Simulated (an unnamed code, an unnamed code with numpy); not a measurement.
# Carriers in SiO2, part 2 of 2

How do electrons and holes move in SiO2? Find the band edges, their curvature and the transport coefficients against doping.

unnamed code; DFT PBEsol, scalar-relativistic, plane waves, PAW; PAW set soft_1.

So far, gap on the ground-state mesh (eV): step 2 (a first look on a coarse mesh) 4.99; step 3 (relaxing cell and atoms, k-mesh 6×6×8, smearing width 0.02 eV) 5.36; step 6 (k-mesh 6×6×8, smearing width 0.01 eV, other band count) 5.36.

### Step 7. Boltzmann transport at constant relaxation time

The bands are interpolated by star functions and summed on a fine mesh. With rigid bands and one relaxation time τ, the Seebeck coefficient is free of τ and the conductivities scale with it.

This step: DFT PBEsol, scalar-relativistic, plane waves, PAW; PAW set soft_1 (unnamed code with numpy post-processing).

Numbers from this step:

* hole density-of-states mass at 300 K: 1.28 m_e, all valleys
* electron density-of-states mass at 300 K: 0.437 m_e, all valleys; rough where light
* gap used: 5.364 eV

Rigid bands, constant relaxation time; rows that the mesh does not resolve are left out; y agrees with x. Transport, by row, the first 40 of 48 rows:

| T (K) | doping (cm^-3, + holes) | mu - E_VBM (eV) | S x (uV/K) | S z (uV/K) | sigma/tau x (1/(Ω m s)) | sigma/tau z (1/(Ω m s)) | kappa_e/tau x (W/(m K s)) | kappa_e/tau z (W/(m K s)) | S² sigma/tau x (W/(m K² s)) | S² sigma/tau z (W/(m K² s)) | R_H, B along z (cm³/C) | Lorenz number (1e-8 V²/K²) | conductivity mass (m_e) | minority/majority carriers | mean S with tau ~ 1/DOS (uV/K) |
| --- | --- | --- | --- | --- | --- | --- | --- | --- | --- | --- | --- | --- | --- | --- | --- |
| 300 | -1.00e21 | 6.049 | -15.5 | -14.7 | 3.96e19 | 5.50e19 | 2.91e14 | 4.00e14 | 9.54e9 | 1.19e10 | -0.00609 | 2.44 | 0.63 | 8.60e-104 | -5.3 |
| 300 | -3.00e20 | 5.703 | -30.9 | -32.2 | 1.44e19 | 1.93e19 | 1.04e14 | 1.40e14 | 1.38e10 | 1.99e10 | -0.0208 | 2.41 | 0.527 | 1.90e-97 | -16.2 |
| 300 | -1.00e20 | 5.533 | -61.1 | -62.4 | 5.34e18 | 6.96e18 | 3.64e13 | 4.77e13 | 2.00e10 | 2.71e10 | -0.0623 | 2.28 | 0.479 | 4.00e-94 | -37.1 |
| 300 | -3.00e19 | 5.436 | -120.4 | -122.3 | 1.69e18 | 2.15e18 | 1.06e13 | 1.36e13 | 2.45e10 | 3.22e10 | -0.208 | 2.09 | 0.458 | 5.90e-92 | -86.2 |
| 300 | -1.00e19 | 5.385 | -196.9 | -198.4 | 5.77e17 | 7.30e17 | 3.34e12 | 4.30e12 | 2.24e10 | 2.87e10 | -0.624 | 1.94 | 0.449 | 1.30e-90 | -157 |
| 300 | -3.00e18 | 5.345 | -293.8 | -294.7 | 1.74e17 | 2.20e17 | 9.73e11 | 1.25e12 | 1.51e10 | 1.91e10 | -2.08 | 1.87 | 0.446 | 1.90e-89 | -248.7 |
| 300 | -1.00e18 | 5.314 | -386.4 | -387.1 | 5.82e16 | 7.36e16 | 3.21e11 | 4.14e11 | 8.69e9 | 1.10e10 | -6.25 | 1.85 | 0.445 | 1.90e-88 | -339.5 |
| 300 | -1.00e17 | 5.254 | -583.9 | -584.5 | 5.83e15 | 7.36e15 | 3.20e10 | 4.12e10 | 1.99e9 | 2.52e9 | -62.5 | 1.84 | 0.444 | 2.00e-86 | -536 |
| 300 | 1.00e17 | 0.1524 | 722.3 | 723.4 | 2.54e15 | 1.52e15 | 1.40e10 | 8.50e9 | 1.32e9 | 7.97e8 | 62.6 | 1.84 | 1.28 | 2.00e-86 | 673.2 |
| 300 | 1.00e18 | 0.0927 | 524.1 | 525.2 | 2.53e16 | 1.52e16 | 1.40e11 | 8.51e10 | 6.96e9 | 4.20e9 | 6.26 | 1.84 | 1.28 | 2.00e-88 | 475.1 |
| 300 | 3.00e18 | 0.0638 | 429.9 | 431 | 7.60e16 | 4.56e16 | 4.20e11 | 2.56e11 | 1.40e10 | 8.48e9 | 2.09 | 1.85 | 1.28 | 2.20e-89 | 381.2 |
| 300 | 1.00e19 | 0.0309 | 327.6 | 328.8 | 2.53e17 | 1.52e17 | 1.41e12 | 8.58e11 | 2.71e10 | 1.64e10 | 0.626 | 1.86 | 1.29 | 1.80e-90 | 280 |
| 300 | 3.00e19 | -0.0023 | 237.2 | 238.5 | 7.54e17 | 4.54e17 | 4.30e12 | 2.62e12 | 4.25e10 | 2.58e10 | 0.209 | 1.91 | 1.29 | 1.70e-91 | 192.1 |
| 300 | 1.00e20 | -0.0494 | 147.3 | 148.7 | 2.47e18 | 1.49e18 | 1.49e13 | 9.14e12 | 5.35e10 | 3.30e10 | 0.0626 | 2.03 | 1.32 | 8.20e-93 | 108 |
| 300 | 3.00e20 | -0.1182 | 83.5 | 85.1 | 7.08e18 | 4.33e18 | 4.68e13 | 2.88e13 | 4.93e10 | 3.14e10 | 0.0209 | 2.21 | 1.37 | 1.90e-94 | 52.8 |
| 300 | 1.00e21 | -0.2574 | 41.5 | 43.4 | 2.14e19 | 1.35e19 | 1.52e14 | 9.65e13 | 3.67e10 | 2.55e10 | 0.00627 | 2.37 | 1.5 | 2.60e-97 | 21.7 |
| 600 | -1.00e21 | 6.045 | -30.1 | -31.6 | 3.94e19 | 5.46e19 | 5.63e14 | 7.85e14 | 3.58e10 | 5.44e10 | -0.00607 | 2.39 | 0.634 | 1.80e-52 | -10.2 |
| 600 | -3.00e20 | 5.696 | -61.4 | -63.1 | 1.42e19 | 1.92e19 | 1.95e14 | 2.62e14 | 5.38e10 | 7.64e10 | -0.0208 | 2.28 | 0.532 | 5.20e-49 | -33.6 |
| 600 | -1.00e20 | 5.52 | -113.2 | -115.6 | 5.21e18 | 6.83e18 | 6.53e13 | 8.63e13 | 6.67e10 | 9.13e10 | -0.0626 | 2.1 | 0.49 | 4.70e-47 | -76 |
| 600 | -3.00e19 | 5.406 | -194.9 | -197.6 | 1.63e18 | 2.11e18 | 1.89e13 | 2.48e13 | 6.20e10 | 8.23e10 | -0.209 | 1.94 | 0.472 | 1.40e-45 | -150.4 |
| 600 | -1.00e19 | 5.334 | -282.1 | -284.8 | 5.52e17 | 7.09e17 | 6.17e12 | 8.08e12 | 4.39e10 | 5.75e10 | -0.626 | 1.88 | 0.466 | 1.70e-44 | -234.8 |
| 600 | -3.00e18 | 5.266 | -383.1 | -385.7 | 1.66e17 | 2.14e17 | 1.83e12 | 2.40e12 | 2.44e10 | 3.18e10 | -2.09 | 1.85 | 0.464 | 2.10e-43 | -334.6 |
| 600 | -1.00e18 | 5.207 | -477 | -479.6 | 5.56e16 | 7.12e16 | 6.10e11 | 7.98e11 | 1.26e10 | 1.64e10 | -6.26 | 1.84 | 0.463 | 2.00e-42 | -428 |
| 600 | -1.00e17 | 5.088 | -675 | -677.6 | 5.56e15 | 7.13e15 | 6.09e10 | 7.97e10 | 2.53e9 | 3.27e9 | -62.6 | 1.84 | 0.463 | 2.00e-40 | -625.9 |
| 600 | 1.00e17 | 0.361 | 815.2 | 818.2 | 2.39e15 | 1.46e15 | 2.63e10 | 1.66e10 | 1.59e9 | 9.77e8 | 62.8 | 1.85 | 1.35 | 2.00e-40 | 763.3 |
| 600 | 1.00e18 | 0.2418 | 616.9 | 619.9 | 2.39e16 | 1.46e16 | 2.63e11 | 1.66e11 | 9.10e9 | 5.61e9 | 6.28 | 1.85 | 1.35 | 2.00e-42 | 565 |
| 600 | 3.00e18 | 0.1846 | 522.4 | 525.4 | 7.17e16 | 4.38e16 | 7.90e11 | 4.99e11 | 1.96e10 | 1.21e10 | 2.09 | 1.85 | 1.35 | 2.20e-43 | 470.6 |
| 600 | 1.00e19 | 0.1212 | 419.2 | 422.2 | 2.39e17 | 1.46e17 | 2.64e12 | 1.67e12 | 4.20e10 | 2.60e10 | 0.628 | 1.86 | 1.36 | 1.90e-44 | 367.7 |
| 600 | 3.00e19 | 0.0612 | 326.2 | 329.2 | 7.14e17 | 4.36e17 | 7.95e12 | 5.03e12 | 7.59e10 | 4.73e10 | 0.209 | 1.87 | 1.36 | 2.00e-45 | 275.4 |
| 600 | 1.00e20 | -0.012 | 228 | 231.2 | 2.35e18 | 1.44e18 | 2.69e13 | 1.70e13 | 1.22e11 | 7.70e10 | 0.0628 | 1.92 | 1.38 | 1.50e-46 | 179.4 |
| 600 | 3.00e20 | -0.0982 | 147.5 | 151.1 | 6.83e18 | 4.23e18 | 8.25e13 | 5.28e13 | 1.49e11 | 9.65e10 | 0.021 | 2.03 | 1.42 | 9.20e-48 | 103.7 |
| 600 | 1.00e21 | -0.2473 | 79.9 | 85 | 2.09e19 | 1.34e19 | 2.75e14 | 1.83e14 | 1.34e11 | 9.67e10 | 0.0063 | 2.21 | 1.53 | 1.60e-49 | 45.4 |
| 900 | -1.00e21 | 6.036 | -44.8 | -47.5 | 3.89e19 | 5.41e19 | 8.09e14 | 1.15e15 | 7.80e10 | 1.22e11 | -0.00608 | 2.33 | 0.641 | 3.30e-35 | -15.1 |
| 900 | -3.00e20 | 5.683 | -89.6 | -91.9 | 1.40e19 | 1.88e19 | 2.72e14 | 3.69e14 | 1.12e11 | 1.59e11 | -0.0208 | 2.17 | 0.542 | 1.00e-32 | -52 |
| 900 | -1.00e20 | 5.495 | -154.3 | -157.3 | 5.05e18 | 6.67e18 | 9.02e13 | 1.21e14 | 1.20e11 | 1.65e11 | -0.0627 | 1.99 | 0.504 | 3.50e-31 | -109.8 |
| 900 | -3.00e19 | 5.361 | -244.6 | -247.7 | 1.57e18 | 2.05e18 | 2.65e13 | 3.52e13 | 9.39e10 | 1.26e11 | -0.209 | 1.89 | 0.489 | 6.60e-30 | -195.5 |
| 900 | -1.00e19 | 5.263 | -334.9 | -338.1 | 5.29e17 | 6.88e17 | 8.75e12 | 1.16e13 | 5.94e10 | 7.87e10 | -0.628 | 1.85 | 0.484 | 7.00e-29 | -284.3 |
| 900 | -3.00e18 | 5.165 | -437.1 | -440.3 | 1.59e17 | 2.07e17 | 2.61e12 | 3.47e12 | 3.05e10 | 4.02e10 | -2.09 | 1.84 | 0.482 | 8.20e-28 | -385.8 |
| 900 | -1.00e18 | 5.078 | -531.4 | -534.6 | 5.32e16 | 6.91e16 | 8.71e11 | 1.16e12 | 1.50e10 | 1.97e10 | -6.28 | 1.83 | 0.482 | 7.50e-27 | -479.9 |
| 900 | -1.00e17 | 4.899 | -729.6 | -732.8 | 5.32e15 | 6.91e15 | 8.70e10 | 1.15e11 | 2.83e9 | 3.71e9 | -62.8 | 1.83 | 0.482 | 7.60e-25 | -678 |

Mean of the diagonal. Seebeck coefficient against p-type doping:

| p-type doping (cm^-3) | 300 K (μV/K) | 600 K (μV/K) | 900 K (μV/K) |
| --- | --- | --- | --- |
| 1.0e17 | 723 | 816 | 873 |
| 1.0e18 | 524 | 618 | 674 |
| 3.0e18 | 430 | 523 | 580 |
| 1.0e19 | 328 | 420 | 476 |
| 3.0e19 | 238 | 327 | 383 |
| 1.0e20 | 148 | 229 | 282 |
| 3.0e20 | 84.1 | 149 | 196 |
| 1.0e21 | 42.1 | 81.6 | 116 |

Table of density of states by energy, zero at the valence-band maximum; read off at these points:

| energy (eV) | density of states (states/eV/cell) |
| --- | --- |
| -1.4 | 3.55 |
| -1.2 | 2.96 |
| -1.0 | 1.94 |
| -0.8 | 0.968 |
| -0.6 | 0.653 |
| -0.4 | 0.433 |
| -0.2 | 0.247 |
| 0.0 | 0.0290 |
| 0.2 | 0 |
| 0.4 | 0 |
| 0.6 | 0 |
| 0.8 | 0 |
| 1.0 | 0 |
| 1.2 | 0 |
| 1.4 | 0 |
| 1.6 | 0 |
| 1.8 | 0 |
| 2.0 | 0 |
| 2.2 | 0 |
| 2.4 | 0 |
| 2.6 | 0 |
| 2.8 | 0 |
| 3.0 | 0 |
| 3.2 | 0 |
| 3.4 | 0 |
| 3.6 | 0 |
| 3.8 | 0 |
| 4.0 | 0 |
| 4.2 | 0 |
| 4.4 | 0 |
| 4.6 | 0 |
| 4.8 | 0 |
| 5.0 | 0 |
| 5.2 | 0 |
| 5.4 | 0.0170 |
| 5.6 | 0.0505 |
| 5.8 | 0.0800 |
| 6.0 | 0.117 |
| 6.2 | 0.148 |
| 6.4 | 0.207 |
| 6.6 | 0.325 |
| 6.8 | 0.472 |

Settings: bands on 10×10×16 points, 1244 star functions (5 a point), sums on 60×60×96; no shift of the gap.

The thermal density-of-states mass of electrons, 0.44 mₑ, agrees with 0.44 mₑ from the curvature and the valley count.

### Step 8. Summary of results

```yaml
gap: 5.364 eV, direct
valence_band_maximum: Γ
conduction_band_minimum: Γ
electron_masses_m: 0.373, 0.473, 0.473
hole_masses_m: 1.06, 1.06, 1.77
seebeck_coefficient_at_300_k_n_type_1e19_cm_minus3_x_y_z: -197, -197, -198 µV/K
seebeck_coefficient_at_300_k_p_type_1e19_cm_minus3_x_y_z: 328, 328, 329 µV/K
```

What this shows: SiO2 has a direct gap of 5.36 eV at this level, from Γ to Γ, with conductivity masses of 0.43 mₑ (from the curvature) for electrons and 1.2 mₑ for holes. At 1e20 cm⁻³ and 300 K the power factor over τ is larger for holes, by a factor of 2.1; equal relaxation times are assumed, which favours heavy bands. Between 1e17 and 1e18 cm⁻³ the Seebeck coefficient of holes falls by 198 µV/K, the (k/e) ln 10 = 198 µV/K a decade of a non-degenerate gas. The Lorenz number goes from 1.84 there (1.86 for one parabolic band at constant τ) to 2.37 at 1e21 cm⁻³, near the degenerate limit of 2.44, in 1e-8 V²/K². Semilocal functionals usually give gaps that are too small, and light masses that are too light along with them. The PAW files were made for PBE, whichever functional acts on the valence electrons.

Measured cost of this study's runs, whether or not they are used above (unnamed code, SiO2, 6 atoms, cutoff 600 eV), all on 4 threads of Arm Neoverse V1, shared host:

| run | level | k-mesh | dense mesh | runs | wall time |
| --- | --- | --- | --- | --- | --- |
| SCF | PBEsol | 4×4×6 | – | 1 | 0.87 s |
| cell relaxation | PBEsol | 6×6×8 | – | 2 | 3.4 to 9.6 s each |
| SCF, dense-mesh levels and bands, from a saved state | PBEsol | 6×6×8 | 10×10×16 | 1 | 5.7 s |
| SCF and states at listed k-points, from a saved state | PBEsol | 6×6×8 | – | 1 | 3.5 s |
| relaxation of atoms and states at listed k-points | PBEsol | 4×4×6 | – | 6 | 1.7 to 4.1 s each |
| DFPT phonons | PBEsol | 6×6×8 | – | 1 | 53 s |
| SCF | r2SCAN | 6×6×8 | – | 1 | 3.6 s |
| SCF, dense-mesh levels and bands, from a saved state | r2SCAN | 6×6×8 | 10×10×16 | 1 | 8.6 s |
| SCF and states at listed k-points, from a saved state | r2SCAN | 6×6×8 | – | 1 | 5.2 s |

Each time is that of one step. Some steps read the files of earlier runs, which need not all be listed here.

[Launcher and loader lines and one remark on files are left out of these logs.]

[Logs are printed without paths, hosts, clocks, repeated set-up lines and the standing remarks that a program may print on its own settings, such as how far it seeks lower states.]

[Hosts, paths, dates, database ids (printed as entryN), source tags and the programs' standing remarks are cut or masked in the printed files.]
